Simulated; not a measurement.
# Te2Mo (P6_3/mmc): mode 13 against volume, fitted and tested on a withheld row

System: Te2Mo (P6_3/mmc), 2 Mo and 4 Te in the cell. From the study “Phonons of Te2Mo (P6_3/mmc) against volume”.

Method: DFT LDA, scalar-relativistic, plane waves, PAW; PAW set soft_1. Settings shared by all rows: cutoff 420 eV, 9×9×2 k-mesh. With the field response the log warns that the k mesh is coarse for the force constants too, so the frequencies are to be taken as unconverged. These are harmonic frequencies at zero temperature: anharmonic shifts, linewidths and thermal expansion are left out. Spin-orbit coupling is left out, which can matter for the heavy elements here. The PAW files were made for PBE; the program adapts parts of them to the functional of the run, but their partial waves stay those of PBE, an approximation that was not tested in this session. Only the zone centre was solved, so an instability at another wavevector cannot show here.

Without the LO-TO term; each mode is tracked from rest by its pattern, and modes that stay within 0.3 cm⁻¹ of each other stand once; shape and atoms are relaxed in each cell where symmetry leaves them free.

Computed values, one withheld:

```tsv
volume (Å³/atom)	mode 13 (cm⁻¹)
21.588	247.18
22.067	245.28
22.547	243.56
23.027	?
23.507	240.69
23.746	240.12
23.986	239.59
24.466	238.77
24.946	238.23
25.425	237.96
```

In doubt: the program warns that the response may not be converged on this k-mesh (in some of the runs), which bears on the force constants and all frequencies.

What mode 13 should the row at volume = 23.027 Å³/atom hold? Fit a suitable law to the other rows.

**Law.** A mode obeys ln ω = const − γ ln V where its Grüneisen parameter γ is constant; over this range γ drifts, so a cubic in u = ln(V/23.746) is fitted. In symbols, ln ω = c0 + c1 u + c2 u² + c3 u³, with mode 13 in cm⁻¹.

**Fit.** Least squares on 9 rows gives c0 = 5.48109, c1 = -0.22479, c2 = 1.14339 and c3 = 3.24439.

```tsv
volume (Å³/atom)	ln ω	computed	fit	computed − fit
21.588	5.5101	247.18	247.171	0.009
22.067	5.5024	245.28	245.290	-0.010
22.547	5.4954	243.56	243.558	0.002
23.507	5.4835	240.69	240.682	0.008
23.746	5.4811	240.12	240.108	0.012
23.986	5.4789	239.59	239.595	-0.005
24.466	5.4755	238.77	238.766	0.004
24.946	5.4732	238.23	238.215	0.015
25.425	5.4721	237.96	237.960	0.000
```

At u = 0 the slope gives γ = −c1 = 0.225, and γ changes by −2 c2 = -2.29 per unit of ln V.

**Prediction.** At volume = 23.027 Å³/atom, the fit gives ln ω = 5.4890, so the law predicts 242.012 cm⁻¹. The computed value is 242.03 cm⁻¹, 0.018 above the prediction (under 0.1 % of it). The row lies between fitted rows, so this is an interpolation.

Measured cost of this study's runs, whether or not they are used above (LDA, Te2Mo, 6 atoms, k-mesh 9×9×2, cutoff 420 eV), all on 8 threads of Arm Neoverse N1, shared host:

| run | runs | wall time |
| --- | --- | --- |
| cell relaxation | 11 | 13 to 21 s each |
| DFPT phonons and Raman tensors | 1 | 27 min |
| DFPT phonons | 9 | 2.3 to 4.3 min each |

[Logs are printed without paths, hosts, clocks, repeated set-up lines and the standing remarks that a program may print on its own settings, such as how far it seeks lower states.]

[Hosts, paths, dates, database ids (printed as entryN), source tags and the programs' standing remarks are cut or masked in the printed files.]
